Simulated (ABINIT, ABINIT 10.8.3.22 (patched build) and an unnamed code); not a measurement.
## LiH (Fm-3m): one GW calculation in two programs

Wanted: a cross-check of GW on LiH (Fm-3m) between programs and kinds of potentials.

Calculated with ABINIT 10.8.3.22 (patched build) and the unnamed code; PBE and many-body steps on it, plane waves.

The database entry behind the starting cell differs from later determinations by our own check (the deuteride, about 0.2 % short), so it need not match the best structure at ambient conditions.

## 1. The starting structure

It takes space group Fm-3m (No. 225, cubic). Conventional cell: a = 4.074 Å, b = 4.074 Å, c = 4.074 Å, α = 90.00°, β = 90.00°, γ = 90.00°. Li has 6 H at 2.04 Å nearest. Nearest to H lie 6 Li at 2.04 Å. Farther neighbours are not listed.

As a file:

```cif
data_structure
_symmetry_space_group_name_H-M 'Fm-3m'
_symmetry_Int_Tables_number 225
_cell_length_a 4.0735
_cell_length_b 4.0735
_cell_length_c 4.0735
_cell_angle_alpha 90.000
_cell_angle_beta 90.000
_cell_angle_gamma 90.000
_cell_volume 67.59
loop_
_atom_site_label
_atom_site_type_symbol
_atom_site_symmetry_multiplicity
_atom_site_Wyckoff_symbol
_atom_site_fract_x
_atom_site_fract_y
_atom_site_fract_z
_atom_site_occupancy
Li1 Li 4 a 0.00000 0.00000 0.00000 1
H1 H 4 b 0.50000 0.00000 0.00000 1
```

The cell and positions come from the Crystallography Open Database and are kept as given unless a step says otherwise.

## 2. Empty states on the mesh, 6×6×6 mesh, 120 bands

This step: ABINIT 10.8.3.22 (patched build); DFT, PBE, plane waves, norm-conserving pseudopotentials.

The sums over transitions need many empty states on a uniform mesh; this step solves for them.

run.abi

```
acell 3*1.0 Angstrom
rprim 
  0.000000000000 2.036750000000 2.036750000000
  2.036750000000 -0.000000000000 2.036750000000
  2.036750000000 2.036750000000 -0.000000000000
ntypat 2
znucl 3 1
natom 2
typat 1 2
xred 
  0.000000000000 0.000000000000 0.000000000000
  0.500000000000 0.500000000000 0.500000000000
pp_dirpath "pseudos"
pseudos "Li.upf, H.upf"
ecut 33
ngkpt 6 6 6
nshiftk 1
shiftk 0 0 0
kptopt 1
chksymbreak 0
iscf -2
irdden 1
istwfk *1
nband 120
nbdbuf 10
tolwfr 1e-09
nstep 60
prtvol 0
indata_prefix "in"
outdata_prefix "out"
tmpdata_prefix "tmp"
```

Started as:

```sh
$ abinit run.abi > log
```

Numbers of over 12 decimals in the logs are rounded to 6 here.

What it wrote:

```text
.Version 10.8.3.22 of ABINIT. v10.8.2 released Aug 2026.

 Symmetries : space group Fm -3 m (#225); Bravais cF (face-center cubic)
[... echo of the input left out ...]
== DATASET  1 ==================================================================
-   mpi_nproc: 1, omp_nthreads: -1 (-1 if OMP is not activated)

--- !DatasetInfo
iteration_state: {dtset: 1, }
dimensions: {natom: 2, nkpt: 16, mband: 120, nsppol: 1, nspinor: 1, nspden: 1, mpw: 1056, }
cutoff_energies: {ecut:  33.0, pawecutdg:  -1.0, }
[...]
6.41402    6.41402    6.41402    6.42799    6.42799    6.44372    6.44372    6.44372
   6.45425    7.31056    7.52815    7.52833    7.53046    7.62600    7.62881    7.65710
 prteigrs : prtvol=0 or 1, do not print more k-points.

== END DATASET(S) ==============================================================
================================================================================

 -outvars: echo values of variables after computation  --------
            nband         120
             nkpt          16
          spgroup         225
 [... the other variables as echoed above ...]

 Calculation completed.
```

Elapsed: 38 s, on 1 MPI rank of Arm Neoverse V1, shared host; peak memory 0.08 GiB.

This step gave:

- gap: 3.022 eV
- k of the valence top: 0.5, 0.5, 0
- k of the conduction bottom: 0.5, 0.5, 0
- least direct gap: 3.022 eV
- k points computed: 16
- lowest point of the top converged band, above the valence top: 175.6906 eV

On this mesh the gap is 3.022 eV.

The density comes from a self-consistent run that is not shown.

## 3. Screening, 6×6×6 mesh, 46 bands, screening to 141.5 eV

The RPA dielectric matrix is built and inverted for each q.

This step: RPA screening on PBE, plane waves, norm-conserving pseudopotentials.

run.abi, as its differences from that of step 2:

```diff
@@ -20,10 +20,11 @@
 chksymbreak 0
-iscf -2
-irdden 1
 istwfk *1
-nband 120
-nbdbuf 10
-tolwfr 1e-09
-nstep 60
-prtvol 0
+occopt 1
+irdwfk 1
+optdriver 3
+nband 46
+ecuteps 5.2
+inclvkb 2
+awtr 1
+symchi 1
 indata_prefix "in"
```

Started as:

```sh
$ abinit run.abi > log
```

What it wrote:

```text
.Version 10.8.3.22 of ABINIT. v10.8.2 released Aug 2026.

 Symmetries : space group Fm -3 m (#225); Bravais cF (face-center cubic)
[... echo of the input left out ...]
== DATASET  1 ==================================================================
-   mpi_nproc: 1, omp_nthreads: -1 (-1 if OMP is not activated)

--- !DatasetInfo
iteration_state: {dtset: 1, }
dimensions: {natom: 2, nkpt: 16, mband: 46, nsppol: 1, nspinor: 1, nspden: 1, mpw: 1056, }
cutoff_energies: {ecut:  33.0, pawecutdg:  -1.0, }
electrons: {nelect:   4.00000000E+00, charge:   0.00000000E+00, occopt:   1.00000000E+00, tsmear:   1.00000000E-02, }

 SCREENING: Calculation of the susceptibility and dielectric matrices

 Based on a program developped by R.W. Godby, V. Olevano, G. Onida, and L. Reining.
 Incorporated in ABINIT by V. Olevano, G.-M. Rignanese, and M. Torrent.
.Using double precision arithmetic ; gwpc =  8

[... cell and pseudopotentials left out ...]
--------------------------------------------------------------------------------

 ==== K-mesh for the wavefunctions ====
 Number of points in the irreducible wedge :    16
[... list of points left out ...]
 Together with 48 symmetry operations and time-reversal symmetry
 yields   216 points in the full Brillouin Zone.

 ==== Q-mesh for the screening function ====
 Number of points in the irreducible wedge :    16
[... list of points left out ...]
 Together with 48 symmetry operations and time-reversal symmetry
 yields   216 points in the full Brillouin Zone.

 setmesh: FFT mesh size selected  =    20x   20x   20
          total number of points  =         8000

 vcoul_init : cutoff-mode = AUXILIARY_FUNCTION
 q-points for optical limit:   1
     1)      0.000010    0.000020    0.000030

- screening: taking advantage of time-reversal symmetry
- Maximum band index for partially occupied states nbvw = 2
- Remaining bands to be divided among processors   nbcw = 44
- Number of bands treated by each node ~44

 Number of electrons calculated from density =    4.0000; Expected =    4.0000
 average of density, n =  0.035077
 r_s =    1.8951
 omega_plasma =   18.0662 [eV]

 calculating chi0 at frequencies [eV] :
  1    0.000000E+00    0.000000E+00
  2    0.000000E+00    1.806615E+01

--------------------------------------------------------------------------------
  q-point number  1        q = ( 0.000000, 0.000000, 0.000000) [r.l.u.]
--------------------------------------------------------------------------------
[... chi0 elements left out ...]
 For q-point:  0.000010 0.000020 0.000030
  dielectric constant =   4.1837
  dielectric constant without local fields =   4.5871

  Average fulfillment of the sum rule on Im[epsilon] for q-point    1 :     80.79  [%]
[... wings left out ...]
  q-point number  2        q = ( 0.166667, 0.000000, 0.000000) [r.l.u.]
--------------------------------------------------------------------------------
[... chi0 elements left out ...]
  Average fulfillment of the sum rule on Im[epsilon] for q-point    2 :     92.13  [%]

 [... 14 further q-points ...]
```

Elapsed: 14 s, on 1 MPI rank; peak memory 0.16 GiB.

This step gave:

```yaml
eps_infinity_with_local_fields_on_this_mesh_along_the_program_s_q_direction: 4.184
the_same_without_local_fields: 4.587
plasma_frequency: 18.07 eV
plane_waves_in_the_screening_matrix: 59
```

Local fields lower ε∞ by 9 %.

## 4. ABINIT, norm-conserving, Godby-Needs plasmon pole

The self-energy is evaluated for the states that the input lists, and the levels follow from it, in one-shot runs by the linearised quasiparticle equation.

This step: G0W0 on PBE, plane waves, norm-conserving pseudopotentials.

run.abi, as its differences from that of step 3:

```diff
@@ -23,8 +23,17 @@
 irdwfk 1
-optdriver 3
+optdriver 4
 nband 46
+gwcalctyp 0
+ecutsigx 33
+symsigma 1
+nkptgw 2
+kptgw 
+  0.5000000000 0.5000000000 0.0000000000
+  0.0000000000 0.0000000000 0.0000000000
+bdgw 
+  1 5
+  1 6
 ecuteps 5.2
-inclvkb 2
-awtr 1
-symchi 1
+irdscr 1
+ppmodel 1
 indata_prefix "in"
```

Started as:

```sh
$ abinit run.abi > log
```

What it wrote:

```text
.Version 10.8.3.22 of ABINIT. v10.8.2 released Aug 2026.

 Symmetries : space group Fm -3 m (#225); Bravais cF (face-center cubic)
[... echo of the input left out ...]
== DATASET  1 ==================================================================
-   mpi_nproc: 1, omp_nthreads: -1 (-1 if OMP is not activated)

--- !DatasetInfo
iteration_state: {dtset: 1, }
dimensions: {natom: 2, nkpt: 16, mband: 46, nsppol: 1, nspinor: 1, nspden: 1, mpw: 1056, }
cutoff_energies: {ecut:  33.0, pawecutdg:  -1.0, }
electrons: {nelect:   4.00000000E+00, charge:   0.00000000E+00, occopt:   1.00000000E+00, tsmear:   1.00000000E-02, }

 SIGMA: Calculation of the GW corrections

 Based on a program developped by R.W. Godby, V. Olevano, G. Onida, and L. Reining.
 Incorporated in ABINIT by V. Olevano, G.-M. Rignanese, and M. Torrent.
.Using double precision arithmetic ; gwpc =  8

[... cell and pseudopotentials left out ...]
--------------------------------------------------------------------------------

 ==== K-mesh for the wavefunctions ====
 Number of points in the irreducible wedge :    16
[... list of points left out ...]
 Together with 48 symmetry operations and time-reversal symmetry
 yields   216 points in the full Brillouin Zone.

 ==== Q-mesh for screening function ====
 Number of points in the irreducible wedge :    16
[... list of points left out ...]
 Together with 48 symmetry operations and time-reversal symmetry
 yields   216 points in the full Brillouin Zone.

 vcoul_init : cutoff-mode = AUXILIARY_FUNCTION
 q-points for optical limit:   1
     1)      0.000010    0.000020    0.000030
 setmesh: FFT mesh size selected  =    30x   30x   30
          total number of points  =        27000

 Number of electrons calculated from density =    4.0000; Expected =    4.0000
 average of density, n =  0.035077
 r_s =    1.8951
 omega_plasma =   18.0662 [eV]

 === KS Band Gaps ===
  >>>> For spin  1
   Minimum direct gap =   3.0221 [eV], located at k-point      :   0.5000  0.5000  0.0000
   Fundamental gap    =   3.0221 [eV], Top of valence bands at :   0.5000  0.5000  0.0000
                                       Bottom of conduction at :   0.5000  0.5000  0.0000
 SIGMA fundamental parameters:
 PLASMON POLE MODEL  1
 number of plane-waves for SigmaX                 1037
 number of plane-waves for SigmaC and W             59
 number of plane-waves for wavefunctions          1037
 number of bands                                    46
 number of independent spin polarizations            1
 number of spinorial components                      1
 number of k-points in IBZ                          16
 number of q-points in IBZ                          16
 number of symmetry operations                      48
 number of k-points in BZ                          216
 number of q-points in BZ                          216
 number of frequencies for dSigma/dE                 9
 frequency step for dSigma/dE [eV]                0.25
 number of omega for Sigma on real axis              0
 max omega for Sigma on real axis  [eV]           0.00
 zcut for avoiding poles [eV]                     0.10

 EPSILON^-1 parameters (SCR file):
 dimension of the eps^-1 matrix on file             59
 dimension of the eps^-1 matrix used                59
 number of plane-waves for wavefunctions          1037
 number of bands                                    46
 number of q-points in IBZ                          16
 number of frequencies                               2
 number of real frequencies                          1
 number of imag frequencies                          1

 matrix elements of self-energy operator (all in [eV])

 Perturbative Calculation

--- !SelfEnergy_ee
iteration_state: {dtset: 1, }
kpoint     : [   0.500,    0.500,    0.000, ]
spin       : 1
KS_gap     :    3.022
QP_gap     :    4.848
Delta_QP_KS:    1.826
data: !SigmaeeData |
     Band     E0 <VxcDFT>   SigX SigC(E0)      Z dSigC/dE  Sig(E)    E-E0       E
        1 -44.599 -25.708 -39.768   5.171   0.786  -0.272 -32.698  -6.990 -51.588
        2  -0.348 -11.307 -14.604   1.635   0.771  -0.296 -12.589  -1.282  -1.630
        3   2.674  -7.646  -3.654  -3.320   0.810  -0.235  -7.102   0.545   3.219
        4  10.239  -8.235  -2.665  -4.483   0.778  -0.285  -7.389   0.846  11.085
        5  10.239  -8.235  -2.665  -4.483   0.778  -0.285  -7.389   0.846  11.085

--- !SelfEnergy_ee
iteration_state: {dtset: 1, }
kpoint     : [   0.000,    0.000,    0.000, ]
spin       : 1
KS_gap     :   20.729
QP_gap     :   22.942
Delta_QP_KS:    2.213
data: !SigmaeeData |
     Band     E0 <VxcDFT>   SigX SigC(E0)      Z dSigC/dE  Sig(E)    E-E0       E
        1 -44.649 -25.626 -39.706   5.175   0.778  -0.285 -32.558  -6.933 -51.582
        2  -5.602  -9.916 -15.613   3.467   0.713  -0.403 -11.505  -1.589  -7.191
        3  15.128 -11.719  -4.658  -6.119   0.663  -0.509 -11.095   0.624  15.752
        4  17.057  -8.963  -2.437  -5.381   0.699  -0.431  -8.163   0.800  17.857
        5  17.057  -8.963  -2.437  -5.381   0.699  -0.431  -8.163   0.800  17.857
        6  17.057  -8.963  -2.437  -5.381   0.699  -0.431  -8.163   0.800  17.857

== END DATASET(S) ==============================================================
================================================================================

 -outvars: echo values of variables after computation  --------
           etotal      0.0000000000E+00
            nband          46
             nkpt          16
          spgroup         225
 [... the other variables as echoed above ...]

 Calculation completed.
```

The job ended after 4.2 s (1 MPI rank; peak memory 0.17 GiB).

This step gave:

```
G0W0 gap on the points computed              : 4.849 eV
starting gap on the mesh                     : 3.022 eV
k of the valence top                         : 0.5, 0.5, 0
k of the conduction bottom                   : 0.5, 0.5, 0
Z at the valence top                         : 0.771
Z at the conduction bottom                   : 0.81
least direct G0W0 gap on the computed points : 4.849 eV
```

The gap on the mesh goes from 3.02 eV to 4.85 eV, a correction of +1.83 eV.

## 5. Screening, 6×6×6 mesh, 46 bands, screening to 141.5 eV

This step: RPA screening on PBE, plane waves, norm-conserving pseudopotentials.

run.abi, as its differences from that of step 4:

```diff
@@ -23,17 +23,14 @@
 irdwfk 1
-optdriver 4
+optdriver 3
 nband 46
-gwcalctyp 0
-ecutsigx 33
-symsigma 1
-nkptgw 2
-kptgw 
-  0.5000000000 0.5000000000 0.0000000000
-  0.0000000000 0.0000000000 0.0000000000
-bdgw 
-  1 5
-  1 6
 ecuteps 5.2
-irdscr 1
-ppmodel 1
+inclvkb 2
+awtr 1
+symchi 1
+gwcalctyp 2
+nfreqre 16
+freqremax 40 eV
+nfreqim 8
+spmeth 1
+nomegasf 120
 indata_prefix "in"
```

Started as:

```sh
$ abinit run.abi > log
```

What it wrote:

```text
.Version 10.8.3.22 of ABINIT. v10.8.2 released Aug 2026.

 Symmetries : space group Fm -3 m (#225); Bravais cF (face-center cubic)
[... echo of the input left out ...]
== DATASET  1 ==================================================================
-   mpi_nproc: 1, omp_nthreads: -1 (-1 if OMP is not activated)

--- !DatasetInfo
iteration_state: {dtset: 1, }
dimensions: {natom: 2, nkpt: 16, mband: 46, nsppol: 1, nspinor: 1, nspden: 1, mpw: 1056, }
cutoff_energies: {ecut:  33.0, pawecutdg:  -1.0, }
electrons: {nelect:   4.00000000E+00, charge:   0.00000000E+00, occopt:   1.00000000E+00, tsmear:   1.00000000E-02, }

 SCREENING: Calculation of the susceptibility and dielectric matrices

 Based on a program developped by R.W. Godby, V. Olevano, G. Onida, and L. Reining.
 Incorporated in ABINIT by V. Olevano, G.-M. Rignanese, and M. Torrent.
.Using double precision arithmetic ; gwpc =  8

[... cell and pseudopotentials left out ...]
--------------------------------------------------------------------------------

 ==== K-mesh for the wavefunctions ====
 Number of points in the irreducible wedge :    16
[... list of points left out ...]
 Together with 48 symmetry operations and time-reversal symmetry
 yields   216 points in the full Brillouin Zone.

 ==== Q-mesh for the screening function ====
 Number of points in the irreducible wedge :    16
[... list of points left out ...]
 Together with 48 symmetry operations and time-reversal symmetry
 yields   216 points in the full Brillouin Zone.

 setmesh: FFT mesh size selected  =    20x   20x   20
          total number of points  =         8000

 vcoul_init : cutoff-mode = AUXILIARY_FUNCTION
 q-points for optical limit:   1
     1)      0.000010    0.000020    0.000030

- screening: taking advantage of time-reversal symmetry
- Maximum band index for partially occupied states nbvw = 2
- Remaining bands to be divided among processors   nbcw = 44
- Number of bands treated by each node ~44

 Number of electrons calculated from density =    4.0000; Expected =    4.0000
 average of density, n =  0.035077
 r_s =    1.8951
 omega_plasma =   18.0662 [eV]

 calculating chi0 at frequencies [eV] :
  1    0.000000E+00    0.000000E+00
  2    2.666667E+00    0.000000E+00
  3    5.333333E+00    0.000000E+00
[...]
23    0.000000E+00    4.601135E+01
 24    0.000000E+00    6.478448E+01

--------------------------------------------------------------------------------
  q-point number  1        q = ( 0.000000, 0.000000, 0.000000) [r.l.u.]
--------------------------------------------------------------------------------
[... chi0 elements left out ...]
  [... further frequencies ...]

 No. of calculated frequencies >  15, stop printing
 For q-point:  0.000010 0.000020 0.000030
  dielectric constant =   4.2441
  dielectric constant without local fields =   4.6578

  Average fulfillment of the sum rule on Im[epsilon] for q-point    1 :     80.80  [%]
[... wings left out ...]
  q-point number  2        q = ( 0.166667, 0.000000, 0.000000) [r.l.u.]
--------------------------------------------------------------------------------
[... chi0 elements left out ...]
  [... further frequencies ...]

 No. of calculated frequencies >  15, stop printing
  Average fulfillment of the sum rule on Im[epsilon] for q-point    2 :     92.13  [%]

 [... 14 further q-points ...]
```

The job ended after 16 s (1 MPI rank; peak memory 0.17 GiB).

Numbers from this step:

| Item | Value |
| --- | --- |
| ε∞ with local fields, on this mesh, along the program's q direction | 4.244 |
| the same without local fields | 4.658 |
| plasma frequency | 18.07 eV |
| plane waves in the screening matrix | 59 |

(Part 1 of 2 ends here.)

[Paths, hosts, dates, memory and timing lines, banners, echoed tables and standing remarks are left out of the program output.]

[Logs are printed without paths, hosts, clocks, repeated set-up lines and the standing remarks that a program may print on its own settings, such as how far it seeks lower states.]

[Runs of the session that timed out or met a known fault of the program may be left out.]

[Hosts, paths, dates, database ids (printed as entryN), source tags and the programs' standing remarks are cut or masked in the printed files.]

[G0W0 gaps are taken among the corrected bands and points alone; a level outside them can change the order at an edge.]

[Where the unnamed code stands beside ABINIT at settings called matched, ABINIT's density can come from a denser mesh and the files from another edition; pairs whose starting gaps differed by over 0.03 eV were left out, so agreement reads better than it is.]
